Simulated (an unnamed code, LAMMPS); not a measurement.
## Liquid dimethyl carbonate at 300 K (108 atoms): a reference run and its variants

Density of this cell: 1.07 g/cm³. The cell holds 108 atoms: 27 C, 27 O and 54 H. Its edges and angles: a = 10.785 Å, b = 10.785 Å, c = 10.785 Å, α = 90.0°, β = 90.0°, γ = 90.0°. 9 dimethyl carbonate placed at random, at 1.07 g/cm³; overlaps pushed apart, then 10 ps at 400 K with MMFF94 bonds, angles, torsions, charges and radii (Halgren, J. Comput. Chem. 17, 490 (1996)) in harmonic and 12-6 forms. Snapshot after 20 ps at 300 K and fixed volume.

Geometry: as built.

Reference run: Kohn-Sham DFT, PBE+D4, PAW (set soft_2), plane waves (unnamed code), cutoff 420 eV, Γ point, fixed occupations.

| Property | Result |
| --- | --- |
| r.m.s. force component | 0.8703 eV/Å |
| pressure | 0.8777 GPa |
| gap (highest filled to lowest empty level) | 5.263 eV |
| SCF cycles | 10 |
| time | 13 s on 4 threads of Arm Neoverse V2, shared host |

Variants, in no order:
A. charge +1 (smearing 0.025 eV, spin polarised)
B. k-mesh 2×2×2
C. cutoff 500 eV

Q: Order the variants from the smallest to the largest r.m.s. change of the forces.

B, C, A.

```
                                         variant  Δ force, r.m.s. (meV/Å)  share of r.m.s. force (%)
                                 B. k-mesh 2×2×2                     1.19                      0.137
                                C. cutoff 500 eV                     4.20                      0.482
A. charge +1 (smearing 0.025 eV, spin polarised)                      107                       12.3
```

[Logs are printed without paths, hosts, clocks, repeated set-up lines and the standing remarks that a program may print on its own settings, such as how far it seeks lower states.]

[Hosts, paths, dates, database ids (printed as entryN), source tags and the programs' standing remarks are cut or masked in the printed files.]

[The MMFF94 radii named for the starting cell were scaled by 0.96; in molecules described by MMFF94, hydrogen bound to N, O or S took a small fixed 12-6 site in their place.]
